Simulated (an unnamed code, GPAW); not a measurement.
# MgCd2P2 (model structure): what the settings do to the optical spectrum

Aim: to see which settings the spectrum of MgCd2P2 (model structure) depends on. The structure is a model built here, which may or may not match a known phase. It was built so: All As replaced by P and Ca replaced by Mg in the P-3m1 structure of CaCd2As2. The cell is first relaxed with the unnamed code.

Method: DFT, RPBE, plane-wave PAW (GPAW data sets), scalar-relativistic, RPA, optical limit, in GPAW 26.7.0.

## (1) Set-up

The structure is trigonal, space group P-3m1 (No. 164). Conventional cell: a = 4.059 Å, b = 4.059 Å, c = 6.641 Å, α = 90.00°, β = 90.00°, γ = 120.00°. Nearest to Cd lie 4 P at 2.49 to 2.62 Å. Nearest to P lie 4 Cd at 2.49 to 2.62 Å and 3 Mg at 2.83 Å. Nearest to Mg lie 6 P at 2.83 Å. All As replaced by P and Ca replaced by Mg in the P-3m1 structure of CaCd2As2. Farther neighbours are not listed.

## (2) Relaxation

Spectra hang on bond lengths, so the cell is first brought to its minimum.

This step: DFT, RPBE, plane-wave PAW, default files, scalar-relativistic, relaxation (unnamed code).

input.yaml

```yaml
crystal:
  lattice:
    - [4.05886026, 0.0, 0.0]
    - [-2.02943013, 3.51507609, 0.0]
    - [0.0, 0.0, 6.64059487]
  atoms:
    - { symbol: Cd, position: [0.66666667, 0.33333333, 0.3669] }
    - { symbol: Cd, position: [0.33333333, 0.66666667, 0.6331] }
    - { symbol: P, position: [0.66666667, 0.33333333, 0.7618] }
    - { symbol: P, position: [0.33333333, 0.66666667, 0.2382] }
    - { symbol: Mg, position: [0.0, 0.0, 0.0] }
kpoints:
  mp_grid: { grid: [6, 6, 4] }
scf:
  occupations: { method: fermi_dirac, width: 0.05 }
hamiltonian:
  xc: rpbe
output:
  forces: true
  stress: true
relax:
  f_tol: 0.02
  max_steps: 50
  cell: {}
```

Launch:

```console
dft run input.yaml --threads 1 --pin off --max-ram 4096MiB --backend cpu --events-out ev --progress --plain --runs-dir out
```

Numbers of over 12 decimals in the logs are rounded to 6 here.

Log:

```text
Engine: dft, aarch64-unknown-linux-gnu
Pseudopotentials: kind: paw
Pseudopotential: Cd, paw, valence charge 20, recommended cutoff 420 eV (normal), Cd.paw
Pseudopotential: P, paw, valence charge 5, recommended cutoff 420 eV (normal), P.paw
Pseudopotential: Mg, paw, valence charge 10, recommended cutoff 420 eV (normal), Mg.paw
Functional definition: RPBE
  parameter kappa = 0.804
[...]
cell:  # Å, volume = 108.2465 Å³
    - [4.254398, 0.0, 0]
    - [-2.127199, 3.684417, 0]
    - [0, 0, 6.905687]
  atoms:
    - { symbol: Cd, position: [0.666667, 0.333333, 0.360917] }
    - { symbol: Cd, position: [0.333333, 0.666667, 0.639083] }
    - { symbol: P, position: [0.666667, 0.333333, 0.782177] }
    - { symbol: P, position: [0.333333, 0.666667, 0.217823] }
    - { symbol: Mg, position: [0, 0, -1.69799585949583e-19] }
[key lines of the parts left out:]
SCF converged after 6 iterations
Free energy (F): -19970.951236 eV
Fermi energy:    9.372022 eV
P = ⅓ Tr σ = 0.0072 GPa (0.072 kbar)
```

The job ended after 18 s (1 thread of Arm Neoverse V2, shared host; peak memory 0.39 GiB).

The steps of the relaxation:

```tsv
step	energy less that of the first step (eV)	largest force component (eV/Å)	pressure (GPa)	volume (Å³)
1	0.0000	1.7808	13.59	94.74
2	-0.6967	0.1651	1.00	106.82
3	-0.7112	0.0758	-0.04	108.61
4	-0.7127	0.0163	0.01	108.31
5	-0.7129	0.0063	0.00	108.25
6*	-0.7165	0.0063	0.01	108.25
```

Relaxation steps marked * repeat the geometry before them on a plane-wave basis chosen anew for their cell, so energy and pressure can jump there.

Forces are held to the 12 operations that the run works with; a distortion that breaks them can't arise in this run.

```tsv
conventional cell, symmetrised	before	after	change
a (Å)	4.059	4.254	+4.8 %
b (Å)	4.059	4.254	+4.8 %
c (Å)	6.641	6.906	+4.0 %
volume (Å³/atom)	18.95	21.65	+14.3 %
```

The atoms that moved most (Å, as changes of fractional coordinates times the final cell):

```tsv
atom	dx	dy	dz	length
P3	0.000	0.000	0.141	0.141
P4	0.000	0.000	-0.141	0.141
Cd1	0.000	0.000	-0.041	0.041
Cd2	0.000	0.000	0.041	0.041
```

Final coordinates:

```cif
data_structure
_symmetry_space_group_name_H-M 'P 1'
_symmetry_Int_Tables_number 1
_cell_length_a 4.2544
_cell_length_b 4.2544
_cell_length_c 6.9057
_cell_angle_alpha 90.000
_cell_angle_beta 90.000
_cell_angle_gamma 120.000
_cell_volume 108.25
loop_
_atom_site_label
_atom_site_type_symbol
_atom_site_fract_x
_atom_site_fract_y
_atom_site_fract_z
_atom_site_occupancy
Cd1 Cd 0.66667 0.33333 0.36092 1
Cd2 Cd 0.33333 0.66667 0.63908 1
P3 P 0.66667 0.33333 0.78218 1
P4 P 0.33333 0.66667 0.21782 1
Mg5 Mg 0.00000 0.00000 0.00000 1
```

The relaxation ends with a largest force component of 0.0063 eV/Å and a pressure of 0.01 GPa.

## (3) Ground state

The self-consistent density comes first; it also tells whether there is a gap, which decides the occupations and the need for a Drude term.

This step: DFT, RPBE, plane-wave PAW (GPAW data sets), scalar-relativistic, ground state (GPAW 26.7.0).

gs.py

```python
from ase import Atoms
from ase.dft.bandgap import bandgap
from gpaw import GPAW, PW, FermiDirac

atoms = Atoms(['Cd', 'Cd', 'P', 'P', 'Mg'],
              cell=[[4.25439843, 0.00000000, 0.00000000],
                    [-2.12719921, 3.68441712, 0.00000000],
                    [0.00000000, 0.00000000, 6.90568740]],
              scaled_positions=[[0.66666667, 0.33333333, 0.36091654],
                                [0.33333333, 0.66666667, 0.63908346],
                                [0.66666667, 0.33333333, 0.78217749],
                                [0.33333333, 0.66666667, 0.21782251],
                                [0.00000000, 0.00000000, 1.00000000]],
              pbc=[True, True, True])
atoms.calc = GPAW(mode=PW(400), xc='RPBE', kpts={'size': (6, 6, 4), 'gamma': True},
                  occupations=FermiDirac(0.05), maxiter=150, txt='gs.txt')
print('energy (eV)', atoms.get_potential_energy())
print('Fermi level (eV)', atoms.calc.get_fermi_level())
print('valence electrons', atoms.calc.get_number_of_electrons())
print('gap (eV)', bandgap(atoms.calc, output=None)[0])
print('direct gap (eV)', bandgap(atoms.calc, direct=True, output=None)[0])
atoms.calc.write('gs.gpw')
```

Launch:

```console
OMP_NUM_THREADS=1 python gs.py
```

Log:

```text
__  _  _
 | _ |_)|_||  |
 |__||  | ||/\| - 26.7.0

Versions:
  Python: 3.12.14
  ASE:    3.29.0
  Numpy:  2.5.5
  Scipy:  1.18.1
  Libxc:  7.0.0

Input parameters:
  mode=PW(ecut=400.0),
  kpts=MonkhorstPack(size=(6, 6, 4), gamma=True),
  maxiter=150,
  occupations=Occupations(name='fermi-dirac', width=0.05, fixmagmom=False),
  xc=XC(name='RPBE')

Diagonalizing LCAO Hamiltonian
Converting LCAO to pw mode

       Mg
[...]
|         14 |        -2.521 |     2.000 |
|         15 |        -2.521 |     2.000 |
[...]
|         29 |        12.404 |     0.000 |
|         30 |        12.552 |     0.000 |

Gap: 0.466 eV
Transition (v -> c):
  (s=0, k=0, n=21, [0.00, 0.00, 0.00]) -> (s=0, k=0, n=22, [0.00, 0.00, 0.00])
No difference between direct/indirect transitions

--- standard output ---
energy (eV) -13.429189
Fermi level (eV) 5.778055
valence electrons 44.0
gap (eV) 0.465918
direct gap (eV) 0.465918
[key lines of the parts left out:]
Converged in 9 steps
Free energy:     -13.429298
dipole moment: (-3.042394, -5.269582, -9.876754)  # |e|*Ang
```

Read-outs, printed or worked out from the files:

* energy: -13.43 eV
* Fermi energy: 5.778 eV
* gap on the k-mesh: 0.4659 eV
* direct gap on the mesh: 0.4659 eV
* electrons: 44

There is a gap, 0.47 eV on this mesh (points off the mesh can give less), so no carriers' term is needed.

## (4) Bands for the response

At the fixed density, many empty bands are solved on the mesh of the response, since the spectrum sums over them.

This step: DFT, RPBE, plane-wave PAW (GPAW data sets), scalar-relativistic, bands at fixed density (GPAW 26.7.0).

nscf.py

```python
from ase.dft.bandgap import bandgap
from gpaw import GPAW, FermiDirac

calc = GPAW('gs.gpw').fixed_density(kpts={'size': (12, 12, 6), 'gamma': True}, nbands=64, convergence={'bands': 58},
                                    occupations=FermiDirac(0.001), txt='nscf.txt')
print('gap (eV)', bandgap(calc, output=None)[0])
print('direct gap (eV)', bandgap(calc, direct=True, output=None)[0])
print('top band over the Fermi level (eV)', min(calc.get_eigenvalues(kpt=k)[57] for k in range(len(calc.get_ibz_k_points()))) - calc.get_fermi_level())
calc.write('full.gpw', mode='all')
```

Launch:

```console
OMP_NUM_THREADS=1 python nscf.py
```

Log:

```text
Diagonalizing LCAO Hamiltonian
Converting LCAO to pw mode
convergence criteria:
- Maximum integral of absolute [eigenst]ate change: 4e-08 eV^2 / valence electron
maximum number of iterations: 150

SCF iterations
|iter     |      energy | eigst |  dens |
|iter:   1||             | +3.09 |       |
|iter:   2||             | +2.27 |       |
|iter:   3||             | +1.49 |       |
[...]
|iter:  13||             | -6.44 |       |
|iter:  14||             | -7.23 |       |
|iter:  15||             | -7.48c|       |
SCF steps: 15
  __  _  _
 | _ |_)|_||  |
 |__||  | ||/\| - 26.7.0

Versions:
  Python: 3.12.14
  ASE:    3.29.0
  Numpy:  2.5.5
  Scipy:  1.18.1
  Libxc:  7.0.0

Input parameters:
  mode=PW(ecut=400.0),
  convergence={'bands': 58},
  gpts=array([20, 20, 32]),
  kpts=MonkhorstPack(size=(12, 12, 6), gamma=True),
  maxiter=150,
  nbands=64,
  occupations=Occupations(name='fermi-dirac', width=0.001, fixmagmom=False),
  parallel={},
  xc=XC(name='RPBE')

--- standard output ---
gap (eV) 0.382250
direct gap (eV) 0.465918
top band over the Fermi level (eV) 20.261297
```

This step gave:

* gap on the k-mesh: 0.3822 eV

## (5) Dielectric function, RPA

Local fields let the induced charge screen the field inside the cell, which as a rule lowers ε, most along directions where the density is uneven.

This step: DFT, RPBE, plane-wave PAW (GPAW data sets), scalar-relativistic, RPA, optical limit (GPAW 26.7.0).

df.py

```python
from gpaw.response.df import DielectricFunction

df = DielectricFunction('full.gpw', frequencies={'type': 'nonlinear', 'domega0': 0.03, 'omega2': 8},
                        ecut=50,
                        eta=0.1,
                        nbands=58,
                        txt='df.txt')
for direction in ['x', 'z']:
    df.get_dielectric_function(xc='RPA', direction=direction, filename=f'df_{direction}.csv')
```

Launch:

```console
OMP_NUM_THREADS=1 python df.py
```

Log:

```text
Using integrator: PointIntegrator
NonLinearFrequencyDescriptor(from 0.000 to 100.485 eV, 541 points)
Nonperiodic BCs:  [False False False]
Using integrator: PointIntegrator
NonLinearFrequencyDescriptor(from 0.000 to 100.485 eV, 541 points)
Nonperiodic BCs:  [False False False]

Calculating chi0 body with:
    Ground state adapter containing:
    Number of spins: 1
    Number of kpoints: 864
    Number of irreducible kpoints: 242
    Number of completely occupied states: 22
    Number of partially occupied states: 22

    Linear response parametrization:
    q_c: [0.0, 0.0, 0.0]
[...]
Calculating chi0 optical extensions with:
    Ground state adapter containing:
    Number of spins: 1
    Number of kpoints: 864
    Number of irreducible kpoints: 242
    Number of completely occupied states: 22
    Number of partially occupied states: 22

    Linear response parametrization:
    Number of frequency points: 541
    Planewave cutoff: 50.0
    Number of bands: 58
    Number of planewaves: 97
    Broadening (eta): 0.1
Integrating chi0 head and wings.

Symmetries of q_c:
    Direct symmetries (Uq -> q): 4
    Indirect symmetries (TUq -> q): 0
In total 4 allowed symmetries.

242 groups of equivalent kpoints. 71.990741% reduction.

Integral kind: spectral function wings
```

Read-outs, printed or worked out from the files:

| Property | Result |
| --- | --- |
| electronic dielectric constant ε∞, mean over x, y and z (by symmetry where fewer were run) | 15.83 |
| centre of weight of the strongest loss peak in the window | 15.25 eV |

The Im ε has structure finer than the step of the table below, so its rows give means over 1 eV, whole bins alone (the curve runs from 0 to 19.9 eV). Peaks (eV: height): E ∥ x 0.5: 6.09, 2.8: 16.9, 3.3: 17.6; E ∥ z 0.5: 4.78, 1.0: 6.85, 1.7: 12.2, 2.8: 19.6.

Sum at mesh points, not converged in k; values under the direct gap are tails of Lorentzian lines. The Im ε by photon energy; means over each step:

```tsv
photon energy (eV)	E ∥ x	E ∥ z
1	2.65	4.34
2	8.86	11.6
3	15.2	16.4
4	12.6	10.5
5	8.80	8.55
6	5.72	5.52
7	3.45	3.34
8	2.19	2.16
9	1.38	1.18
10	1.04	0.940
11	0.967	0.877
12	0.729	0.749
13	0.582	0.616
14	0.465	0.508
15	0.449	0.479
16	0.442	0.432
17	0.372	0.393
18	0.302	0.314
19	0.299	0.294
```

## (6) Bootstrap kernel with scissors of 2 eV

A long-range kernel whose strength is iterated with ε.

This step: DFT, RPBE, plane-wave PAW (GPAW data sets), scalar-relativistic, linear-response TDDFT with the bootstrap kernel, optical limit (GPAW 26.7.0).

df.py

```python
from gpaw.response.df import DielectricFunction

df = DielectricFunction('full.gpw', frequencies={'type': 'nonlinear', 'domega0': 0.03, 'omega2': 8},
                        ecut=50,
                        eta=0.1,
                        nbands=58,
                        eshift=2,
                        txt='df.txt')
for direction in ['x']:
    df.get_dielectric_function(xc='Bootstrap', direction=direction, filename=f'df_{direction}.csv')
```

Launch:

```console
OMP_NUM_THREADS=1 python df.py
```

Log:

```text
Using integrator: PointIntegrator
NonLinearFrequencyDescriptor(from 0.000 to 100.485 eV, 541 points)
Nonperiodic BCs:  [False False False]
Using integrator: PointIntegrator
NonLinearFrequencyDescriptor(from 0.000 to 100.485 eV, 541 points)
Nonperiodic BCs:  [False False False]

Calculating chi0 body with:
    Ground state adapter containing:
    Number of spins: 1
    Number of kpoints: 864
    Number of irreducible kpoints: 242
    Number of completely occupied states: 22
    Number of partially occupied states: 22

    Linear response parametrization:
    q_c: [0.0, 0.0, 0.0]
[...]
Calculating chi0 optical extensions with:
    Ground state adapter containing:
    Number of spins: 1
    Number of kpoints: 864
    Number of irreducible kpoints: 242
    Number of completely occupied states: 22
    Number of partially occupied states: 22

    Linear response parametrization:
    Number of frequency points: 541
    Planewave cutoff: 50.0
    Number of bands: 58
    Number of planewaves: 97
    Broadening (eta): 0.1
Integrating chi0 head and wings.

Symmetries of q_c:
    Direct symmetries (Uq -> q): 4
    Indirect symmetries (TUq -> q): 0
In total 4 allowed symmetries.

242 groups of equivalent kpoints. 71.990741% reduction.

Integral kind: spectral function wings
```

Read-outs, printed or worked out from the files:

```
electronic dielectric constant ε∞ along x : 9.707
main peak of Im epsilon, first axis       : 4.722 eV
```

The Im ε has structure finer than the step of the table below, so its rows give means over 0.5 eV, whole bins alone (the curve runs from 0 to 19.9 eV). Peaks (eV: height): base run 0.46: 6.09, 2.78: 16.9, 3.34: 17.6; bootstrap kernel with scissors of 2 eV 2.47: 8.02, 4.70: 19.9, 5.27: 18.8.

The runs together. Im ε against photon energy; means over each step:

```tsv
photon energy (eV)	base run	bootstrap kernel with scissors of 2 eV
0.5	3.11	0.0463
1.0	2.38	0.107
1.5	5.03	0.219
2.0	7.97	0.727
2.5	13.8	4.26
3.0	14.6	3.31
3.5	15.1	7.15
4.0	12.9	11.2
4.5	11.3	18.0
5.0	8.11	16.5
5.5	7.27	15.3
6.0	5.44	12.4
6.5	4.72	10.5
7.0	3.38	7.43
7.5	2.50	6.71
8.0	2.21	5.02
8.5	1.76	4.38
9.0	1.39	3.15
9.5	1.15	2.38
10.0	1.01	2.13
10.5	0.999	1.71
11.0	1.01	1.36
11.5	0.821	1.13
12.0	0.744	1.01
12.5	0.653	0.996
13.0	0.588	1.01
13.5	0.497	0.822
14.0	0.467	0.742
14.5	0.448	0.654
15.0	0.440	0.590
15.5	0.468	0.502
16.0	0.447	0.474
16.5	0.390	0.456
17.0	0.377	0.448
17.5	0.343	0.477
18.0	0.290	0.456
18.5	0.291	0.399
19.0	0.302	0.385
19.5	0.296	0.350
```

ε∞ along x goes from 15.5 to 9.71. Kernel and scissors change together here, so their effects are mixed.

## (7) Fewer bands

Transitions reach only as high as the empty bands summed, and the bands left out also lower the static response.

This step: DFT, RPBE, plane-wave PAW (GPAW data sets), scalar-relativistic, RPA, optical limit (GPAW 26.7.0).

df.py

```python
from gpaw.response.df import DielectricFunction

df = DielectricFunction('full.gpw', frequencies={'type': 'nonlinear', 'domega0': 0.03, 'omega2': 8},
                        ecut=50,
                        eta=0.1,
                        nbands=34,
                        txt='df.txt')
for direction in ['x']:
    df.get_dielectric_function(xc='RPA', direction=direction, filename=f'df_{direction}.csv')
```

Launch:

```console
OMP_NUM_THREADS=1 python df.py
```

Log:

```text
Using integrator: PointIntegrator
NonLinearFrequencyDescriptor(from 0.000 to 88.070 eV, 529 points)
Nonperiodic BCs:  [False False False]
Using integrator: PointIntegrator
NonLinearFrequencyDescriptor(from 0.000 to 88.070 eV, 529 points)
Nonperiodic BCs:  [False False False]

Calculating chi0 body with:
    Ground state adapter containing:
    Number of spins: 1
    Number of kpoints: 864
    Number of irreducible kpoints: 242
    Number of completely occupied states: 22
    Number of partially occupied states: 22

    Linear response parametrization:
    q_c: [0.0, 0.0, 0.0]
[...]
Calculating chi0 optical extensions with:
    Ground state adapter containing:
    Number of spins: 1
    Number of kpoints: 864
    Number of irreducible kpoints: 242
    Number of completely occupied states: 22
    Number of partially occupied states: 22

    Linear response parametrization:
    Number of frequency points: 529
    Planewave cutoff: 50.0
    Number of bands: 34
    Number of planewaves: 97
    Broadening (eta): 0.1
Integrating chi0 head and wings.

Symmetries of q_c:
    Direct symmetries (Uq -> q): 4
    Indirect symmetries (TUq -> q): 0
In total 4 allowed symmetries.

242 groups of equivalent kpoints. 71.990741% reduction.

Integral kind: spectral function wings
```

This step gave:

- electronic dielectric constant ε∞ along x: 15.30

The runs together. The Im ε by photon energy; read off at these points:

```tsv
photon energy (eV)	base run	fewer bands
0.00	0	0
0.50	5.55	5.56
1.00	3.07	3.07
1.08	3.66	3.66
1.50	5.65	5.61
2.00	7.49	7.41
2.50	13.8	13.6
2.78	16.9	16.7
3.00	13.1	12.8
3.34	17.6	17.2
3.50	14.6	14.2
4.00	14.0	13.5
4.50	11.1	10.6
5.00	8.20	7.95
5.50	7.49	7.41
6.00	5.14	5.12
6.50	4.59	4.70
7.00	3.26	3.48
7.50	2.51	2.71
8.00	2.24	-
8.50	1.76	-
9.00	1.41	-
9.50	1.15	-
10.00	0.997	-
10.50	0.991	-
11.00	1.03	-
11.50	0.782	-
12.00	0.751	-
12.50	0.649	-
13.00	0.583	-
13.50	0.482	-
14.00	0.468	-
14.50	0.456	-
15.00	0.440	-
15.50	0.474	-
16.00	0.451	-
16.50	0.384	-
17.00	0.381	-
17.50	0.353	-
18.00	0.284	-
18.50	0.295	-
19.00	0.306	-
19.50	0.294	-
```

ε∞ along x goes from 15.5 to 15.3.

[end of part 1 of 2]

[Machine, clock and banner lines and Python warnings are left out of the logs.]

[Logs are printed without paths, hosts, clocks, repeated set-up lines and the standing remarks that a program may print on its own settings, such as how far it seeks lower states.]

[Hosts, paths, dates, database ids (printed as entryN), source tags and the programs' standing remarks are cut or masked in the printed files.]
